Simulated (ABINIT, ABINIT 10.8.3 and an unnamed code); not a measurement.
# TiO2 (Anatase): one GW calculation in two programs

Aim: repeat a many-body step on TiO2 (Anatase) in a second program.

Method: PBE and many-body steps on it, plane waves, in ABINIT 10.8.3 and the unnamed code.

### Step 1. The structure

Symmetry: I4_1/amd, No. 141, tetragonal system. The conventional cell has a = 3.784 Å, b = 3.784 Å, c = 9.515 Å, α = 90.00°, β = 90.00°, γ = 90.00°. Nearest to Ti lie 6 O at 1.93 to 1.98 Å. Nearest to O lie 3 Ti at 1.93 to 1.98 Å. Farther neighbours and most contacts between anions are not listed.

The cell and positions come from the Crystallography Open Database and are kept as given unless a step says otherwise.

### Step 2. Empty states on the mesh, 4×4×4 mesh, 249 bands

This step: ABINIT 10.8.3; DFT, PBE, plane waves, norm-conserving pseudopotentials.

The sums over transitions need many empty states on a uniform mesh; this step solves for them.

File run.abi:

```
acell 3*1.0 Angstrom
rprim 
  -1.892100000000 1.892100000000 4.757300000000
  1.892100000000 -1.892100000000 4.757300000000
  1.892100000000 1.892100000000 -4.757300000000
ntypat 2
znucl 22 8
natom 6
typat 1 1 2 2 2 2
xred 
  0.000000000000 0.000000000000 0.000000000000
  0.750000000000 0.250000000000 0.500000000000
  0.208100000000 0.208100000000 0.000000000000
  0.958100000000 0.458100000000 0.500000000000
  0.541900000000 0.041900000000 0.500000000000
  0.791900000000 0.791900000000 0.000000000000
pp_dirpath "pseudos"
pseudos "Ti.upf, O.upf"
ecut 38
ngkpt 4 4 4
nshiftk 1
shiftk 0 0 0
kptopt 1
chksymbreak 0
iscf -2
irdden 1
istwfk *1
nband 249
nbdbuf 22
tolwfr 1e-09
nstep 60
prtvol 0
indata_prefix "in"
outdata_prefix "out"
tmpdata_prefix "tmp"
```

Started as:

```sh
$ OMP_NUM_THREADS=1 mpirun -n 4 abinit run.abi > log
```

Numbers of over 12 decimals in the logs are rounded to 6 here.

Output:

```text
.Version 10.8.3 of ABINIT. v10.8.2 released Aug 2026.

 Symmetries : space group I4_1/a m d (#141); Bravais tI (body-center tetrag.)
[... echo of the input left out ...]
== DATASET  1 ==================================================================
-   mpi_nproc: 4, omp_nthreads: 1 (-1 if OMP is not activated)

--- !DatasetInfo
iteration_state: {dtset: 1, }
dimensions: {natom: 6, nkpt: 13, mband: 249, nsppol: 1, nspinor: 1, nspden: 1, mpw: 5174, }
cutoff_energies: {ecut:  38.0, pawecutdg:  -1.0, }
[...]
4.31828    4.35266    4.36272    4.36272    4.39716    4.40305    4.40812    4.40812
   4.43939    4.43939    4.44039    4.51875    4.54168    4.54539    4.56230    4.56389
   4.57333
 prteigrs : prtvol=0 or 1, do not print more k-points.

== END DATASET(S) ==============================================================
================================================================================

 -outvars: echo values of variables after computation  --------
            nband         249
             nkpt          13
          spgroup         141
 [... the other variables as echoed above ...]

 Calculation completed.
```

Run time: 3.6 min. Hardware: 4 MPI ranks of Arm Neoverse V2, shared host; peak memory 0.63 GiB; 14 min of CPU time.

This step gave:

```yaml
gap: 2.189 eV
k_of_the_valence_top: 0.5, 0.5, 0
k_of_the_conduction_bottom: 0, 0, 0
least_direct_gap: 2.492 eV
k_points_computed: 13
lowest_point_of_the_top_converged_band_above_the_valence_top: 109.4788 eV
```

On this mesh the gap is 2.189 eV.

The density comes from a self-consistent run that is not shown.

### Step 3. Screening, 4×4×4 mesh, 106 bands, screening to 141.5 eV

The RPA dielectric matrix is built and inverted for each q.

This step: RPA screening on PBE, plane waves, norm-conserving pseudopotentials.

run.abi, as its differences from that of step 2:

```diff
@@ -24,10 +24,11 @@
 chksymbreak 0
-iscf -2
-irdden 1
 istwfk *1
-nband 249
-nbdbuf 22
-tolwfr 1e-09
-nstep 60
-prtvol 0
+occopt 1
+irdwfk 1
+optdriver 3
+nband 106
+ecuteps 5.2
+inclvkb 2
+awtr 1
+symchi 1
 indata_prefix "in"
```

Output:

```text
.Version 10.8.3 of ABINIT. v10.8.2 released Aug 2026.

 Symmetries : space group I4_1/a m d (#141); Bravais tI (body-center tetrag.)
[... echo of the input left out ...]
== DATASET  1 ==================================================================
-   mpi_nproc: 4, omp_nthreads: 1 (-1 if OMP is not activated)

--- !DatasetInfo
iteration_state: {dtset: 1, }
dimensions: {natom: 6, nkpt: 13, mband: 106, nsppol: 1, nspinor: 1, nspden: 1, mpw: 5174, }
cutoff_energies: {ecut:  38.0, pawecutdg:  -1.0, }
electrons: {nelect:   4.80000000E+01, charge:   0.00000000E+00, occopt:   1.00000000E+00, tsmear:   1.00000000E-02, }

 SCREENING: Calculation of the susceptibility and dielectric matrices

 Based on a program developped by R.W. Godby, V. Olevano, G. Onida, and L. Reining.
 Incorporated in ABINIT by V. Olevano, G.-M. Rignanese, and M. Torrent.
.Using double precision arithmetic ; gwpc =  8

[... cell and pseudopotentials left out ...]
--------------------------------------------------------------------------------

 ==== K-mesh for the wavefunctions ====
 Number of points in the irreducible wedge :    13
[... list of points left out ...]
 Together with 16 symmetry operations and time-reversal symmetry
 yields    64 points in the full Brillouin Zone.

 ==== Q-mesh for the screening function ====
 Number of points in the irreducible wedge :    13
[... list of points left out ...]
 Together with 16 symmetry operations and time-reversal symmetry
 yields    64 points in the full Brillouin Zone.

 setmesh: FFT mesh size selected  =    72x   72x   72
          total number of points  =       373248

 vcoul_init : cutoff-mode = AUXILIARY_FUNCTION
 q-points for optical limit:   1
     1)      0.000010    0.000020    0.000030

- screening: taking advantage of time-reversal symmetry
- Maximum band index for partially occupied states nbvw = 24
- Remaining bands to be divided among processors   nbcw = 82
- Number of bands treated by each node ~20

 Number of electrons calculated from density =   48.0000; Expected =   48.0000
 average of density, n =  0.104409
 r_s =    1.3174
 omega_plasma =   31.1690 [eV]

 calculating chi0 at frequencies [eV] :
  1    0.000000E+00    0.000000E+00
  2    0.000000E+00    3.116905E+01

--------------------------------------------------------------------------------
  q-point number  1        q = ( 0.000000, 0.000000, 0.000000) [r.l.u.]
--------------------------------------------------------------------------------
[... chi0 elements left out ...]
 For q-point:  0.000010 0.000020 0.000030
  dielectric constant =   6.6653
  dielectric constant without local fields =   7.0367

  Average fulfillment of the sum rule on Im[epsilon] for q-point    1 :     52.04  [%]
[... wings left out ...]
  q-point number  2        q = ( 0.250000, 0.000000, 0.000000) [r.l.u.]
--------------------------------------------------------------------------------
[... chi0 elements left out ...]
  Average fulfillment of the sum rule on Im[epsilon] for q-point    2 :     63.26  [%]

 [... 11 further q-points ...]
```

Run time: 17 min. Hardware: 4 MPI ranks; peak memory 14 GiB; 67 min of CPU time.

Numbers from this step:

```yaml
eps_infinity_with_local_fields_on_this_mesh_along_the_program_s_q_direction: 6.665
the_same_without_local_fields: 7.037
plasma_frequency: 31.17 eV
plane_waves_in_the_screening_matrix: 269
```

Local fields lower ε∞ by 5 %.

### Step 4. ABINIT, norm-conserving, Godby-Needs plasmon pole

The self-energy is evaluated for the states that the input lists, and the levels follow from it, in one-shot runs by the linearised quasiparticle equation.

This step: G0W0 on PBE, plane waves, norm-conserving pseudopotentials.

run.abi, as its differences from that of step 3:

```diff
@@ -27,8 +27,19 @@
 irdwfk 1
-optdriver 3
+optdriver 4
 nband 106
+gwcalctyp 0
+ecutsigx 38
+symsigma 1
+nkptgw 3
+kptgw 
+  0.5000000000 0.5000000000 0.0000000000
+  0.0000000000 0.0000000000 0.0000000000
+  -0.2500000000 -0.2500000000 0.2500000000
+bdgw 
+  23 26
+  23 26
+  23 26
 ecuteps 5.2
-inclvkb 2
-awtr 1
-symchi 1
+irdscr 1
+ppmodel 1
 indata_prefix "in"
```

Output:

```text
.Version 10.8.3 of ABINIT. v10.8.2 released Aug 2026.

 Symmetries : space group I4_1/a m d (#141); Bravais tI (body-center tetrag.)
[... echo of the input left out ...]
== DATASET  1 ==================================================================
-   mpi_nproc: 4, omp_nthreads: 1 (-1 if OMP is not activated)

--- !DatasetInfo
iteration_state: {dtset: 1, }
dimensions: {natom: 6, nkpt: 13, mband: 106, nsppol: 1, nspinor: 1, nspden: 1, mpw: 5174, }
cutoff_energies: {ecut:  38.0, pawecutdg:  -1.0, }
electrons: {nelect:   4.80000000E+01, charge:   0.00000000E+00, occopt:   1.00000000E+00, tsmear:   1.00000000E-02, }

 SIGMA: Calculation of the GW corrections

 Based on a program developped by R.W. Godby, V. Olevano, G. Onida, and L. Reining.
 Incorporated in ABINIT by V. Olevano, G.-M. Rignanese, and M. Torrent.
.Using double precision arithmetic ; gwpc =  8

[... cell and pseudopotentials left out ...]
--------------------------------------------------------------------------------

 ==== K-mesh for the wavefunctions ====
 Number of points in the irreducible wedge :    13
[... list of points left out ...]
 Together with 16 symmetry operations and time-reversal symmetry
 yields    64 points in the full Brillouin Zone.

 ==== Q-mesh for screening function ====
 Number of points in the irreducible wedge :    13
[... list of points left out ...]
 Together with 16 symmetry operations and time-reversal symmetry
 yields    64 points in the full Brillouin Zone.

 vcoul_init : cutoff-mode = AUXILIARY_FUNCTION
 q-points for optical limit:   1
     1)      0.000010    0.000020    0.000030
 setmesh: FFT mesh size selected  =    72x   72x   72
          total number of points  =       373248

 Number of electrons calculated from density =   48.0000; Expected =   48.0000
 average of density, n =  0.104409
 r_s =    1.3174
 omega_plasma =   31.1690 [eV]

 === KS Band Gaps ===
  >>>> For spin  1
   Minimum direct gap =   2.4917 [eV], located at k-point      :  -0.2500 -0.2500  0.2500
   Fundamental gap    =   2.1887 [eV], Top of valence bands at :   0.5000  0.5000  0.0000
                                       Bottom of conduction at :   0.0000  0.0000  0.0000
 SIGMA fundamental parameters:
 PLASMON POLE MODEL  1
 number of plane-waves for SigmaX                 5117
 number of plane-waves for SigmaC and W            269
 number of plane-waves for wavefunctions          5117
 number of bands                                   106
 number of independent spin polarizations            1
 number of spinorial components                      1
 number of k-points in IBZ                          13
 number of q-points in IBZ                          13
 number of symmetry operations                      16
 number of k-points in BZ                           64
 number of q-points in BZ                           64
 number of frequencies for dSigma/dE                 9
 frequency step for dSigma/dE [eV]                0.25
 number of omega for Sigma on real axis              0
 max omega for Sigma on real axis  [eV]           0.00
 zcut for avoiding poles [eV]                     0.10

 EPSILON^-1 parameters (SCR file):
 dimension of the eps^-1 matrix on file            269
 dimension of the eps^-1 matrix used               269
 number of plane-waves for wavefunctions          5117
 number of bands                                   106
 number of q-points in IBZ                          13
 number of frequencies                               2
 number of real frequencies                          1
 number of imag frequencies                          1

 matrix elements of self-energy operator (all in [eV])

 Perturbative Calculation

--- !SelfEnergy_ee
iteration_state: {dtset: 1, }
kpoint     : [   0.500,    0.500,    0.000, ]
spin       : 1
KS_gap     :    3.429
QP_gap     :    5.195
Delta_QP_KS:    1.766
data: !SigmaeeData |
     Band     E0 <VxcDFT>   SigX SigC(E0)      Z dSigC/dE  Sig(E)    E-E0       E
       23   4.093 -20.082 -24.797   5.014   0.763  -0.311 -19.854   0.228   4.321
       24   4.093 -20.082 -24.797   5.014   0.763  -0.311 -19.854   0.228   4.321
       25   7.522 -21.007 -12.455  -5.961   0.770  -0.299 -19.013   1.994   9.516
       26   7.522 -21.007 -12.455  -5.961   0.770  -0.299 -19.013   1.994   9.516

--- !SelfEnergy_ee
iteration_state: {dtset: 1, }
kpoint     : [   0.000,    0.000,    0.000, ]
spin       : 1
KS_gap     :    2.617
QP_gap     :    4.220
Delta_QP_KS:    1.603
data: !SigmaeeData |
     Band     E0 <VxcDFT>   SigX SigC(E0)      Z dSigC/dE  Sig(E)    E-E0       E
       23   3.664 -19.550 -24.420   5.067   0.760  -0.315 -19.400   0.150   3.814
       24   3.664 -19.550 -24.420   5.067   0.760  -0.315 -19.400   0.150   3.814
[...]
--- !SelfEnergy_ee
iteration_state: {dtset: 1, }
kpoint     : [  -0.250,   -0.250,    0.250, ]
spin       : 1
KS_gap     :    2.492
QP_gap     :    4.058
Delta_QP_KS:    1.566
data: !SigmaeeData |
     Band     E0 <VxcDFT>   SigX SigC(E0)      Z dSigC/dE  Sig(E)    E-E0       E
[...]
24   3.893 -20.281 -24.944   4.943   0.765  -0.307 -20.067   0.214   4.107
       25   6.385 -19.488 -11.831  -5.387   0.784  -0.275 -17.708   1.780   8.164
       26   6.912 -20.310 -12.031  -5.809   0.777  -0.288 -18.391   1.919   8.830

== END DATASET(S) ==============================================================
================================================================================

 -outvars: echo values of variables after computation  --------
           etotal      0.0000000000E+00
            nband         106
             nkpt          13
          spgroup         141
 [... the other variables as echoed above ...]

 Calculation completed.
```

Elapsed: 42 s, on 4 MPI ranks; peak memory 9.2 GiB; 2.8 min of CPU time.

Numbers from this step:

```yaml
g0w0_gap_on_the_points_computed: 3.714 eV
starting_gap_on_the_mesh: 2.189 eV
k_of_the_valence_top: 0.5, 0.5, 0
k_of_the_conduction_bottom: 0, 0, 0
z_at_the_valence_top: 0.763
z_at_the_conduction_bottom: 0.786
least_direct_g0w0_gap_on_the_computed_points: 4.057 eV
```

The gap on the mesh goes from 2.19 eV to 3.71 eV, a correction of +1.53 eV.

### Step 5. Screening, 4×4×4 mesh, 106 bands, screening to 141.5 eV

This step: RPA screening on PBE, plane waves, norm-conserving pseudopotentials.

run.abi, as its differences from that of step 4:

```diff
@@ -27,19 +27,14 @@
 irdwfk 1
-optdriver 4
+optdriver 3
 nband 106
-gwcalctyp 0
-ecutsigx 38
-symsigma 1
-nkptgw 3
-kptgw 
-  0.5000000000 0.5000000000 0.0000000000
-  0.0000000000 0.0000000000 0.0000000000
-  -0.2500000000 -0.2500000000 0.2500000000
-bdgw 
-  23 26
-  23 26
-  23 26
 ecuteps 5.2
-irdscr 1
-ppmodel 1
+inclvkb 2
+awtr 1
+symchi 1
+gwcalctyp 2
+nfreqre 16
+freqremax 40 eV
+nfreqim 8
+spmeth 1
+nomegasf 120
 indata_prefix "in"
@@ -47 +42,2 @@
 tmpdata_prefix "tmp"
+gwmem 10
```

Output:

```text
.Version 10.8.3 of ABINIT. v10.8.2 released Aug 2026.

 Symmetries : space group I4_1/a m d (#141); Bravais tI (body-center tetrag.)
[... echo of the input left out ...]
== DATASET  1 ==================================================================
-   mpi_nproc: 4, omp_nthreads: 1 (-1 if OMP is not activated)

--- !DatasetInfo
iteration_state: {dtset: 1, }
dimensions: {natom: 6, nkpt: 13, mband: 106, nsppol: 1, nspinor: 1, nspden: 1, mpw: 5174, }
cutoff_energies: {ecut:  38.0, pawecutdg:  -1.0, }
electrons: {nelect:   4.80000000E+01, charge:   0.00000000E+00, occopt:   1.00000000E+00, tsmear:   1.00000000E-02, }

 SCREENING: Calculation of the susceptibility and dielectric matrices

 Based on a program developped by R.W. Godby, V. Olevano, G. Onida, and L. Reining.
 Incorporated in ABINIT by V. Olevano, G.-M. Rignanese, and M. Torrent.
.Using double precision arithmetic ; gwpc =  8

[... cell and pseudopotentials left out ...]
--------------------------------------------------------------------------------

 ==== K-mesh for the wavefunctions ====
 Number of points in the irreducible wedge :    13
[... list of points left out ...]
 Together with 16 symmetry operations and time-reversal symmetry
 yields    64 points in the full Brillouin Zone.

 ==== Q-mesh for the screening function ====
 Number of points in the irreducible wedge :    13
[... list of points left out ...]
 Together with 16 symmetry operations and time-reversal symmetry
 yields    64 points in the full Brillouin Zone.

 setmesh: FFT mesh size selected  =    72x   72x   72
          total number of points  =       373248

 vcoul_init : cutoff-mode = AUXILIARY_FUNCTION
 q-points for optical limit:   1
     1)      0.000010    0.000020    0.000030

- screening: taking advantage of time-reversal symmetry
- Maximum band index for partially occupied states nbvw = 24
- Remaining bands to be divided among processors   nbcw = 82
- Number of bands treated by each node ~20

 Number of electrons calculated from density =   48.0000; Expected =   48.0000
 average of density, n =  0.104409
 r_s =    1.3174
 omega_plasma =   31.1690 [eV]

 calculating chi0 at frequencies [eV] :
  1    0.000000E+00    0.000000E+00
  2    2.666667E+00    0.000000E+00
  3    5.333333E+00    0.000000E+00
[...]
23    0.000000E+00    7.938215E+01
 24    0.000000E+00    1.117709E+02

--------------------------------------------------------------------------------
  q-point number  1        q = ( 0.000000, 0.000000, 0.000000) [r.l.u.]
--------------------------------------------------------------------------------
[... chi0 elements left out ...]
  [... further frequencies ...]

 No. of calculated frequencies >  15, stop printing
 For q-point:  0.000010 0.000020 0.000030
  dielectric constant =   6.7521
  dielectric constant without local fields =   7.1289

  Average fulfillment of the sum rule on Im[epsilon] for q-point    1 :     52.04  [%]
[... wings left out ...]
  q-point number  2        q = ( 0.250000, 0.000000, 0.000000) [r.l.u.]
--------------------------------------------------------------------------------
[... chi0 elements left out ...]
  [... further frequencies ...]

 No. of calculated frequencies >  15, stop printing
  Average fulfillment of the sum rule on Im[epsilon] for q-point    2 :     63.26  [%]

 [... 11 further q-points ...]
```

It took 26 min on 4 MPI ranks; peak memory 1.6 GiB; 1.8 h of CPU time.

This step gave:

```
ε∞ with local fields, on this mesh, along the program's q direction : 6.752
the same without local fields                                       : 7.129
plasma frequency                                                    : 31.17 eV
plane waves in the screening matrix                                 : 269
```

[end of part 1 of 3]

[Paths, hosts, dates, memory and timing lines, banners, echoed tables and standing remarks are left out of the program output.]

[Logs are printed without paths, hosts, clocks, repeated set-up lines and the standing remarks that a program may print on its own settings, such as how far it seeks lower states.]

[Runs of the session that timed out or met a known fault of the program may be left out.]

[Hosts, paths, dates, database ids (printed as entryN), source tags and the programs' standing remarks are cut or masked in the printed files.]

[G0W0 gaps are taken among the corrected bands and points alone; a level outside them can change the order at an edge.]

[Where the unnamed code stands beside ABINIT at settings called matched, ABINIT's density can come from a denser mesh and the files from another edition; pairs whose starting gaps differed by over 0.03 eV were left out, so agreement reads better than it is.]
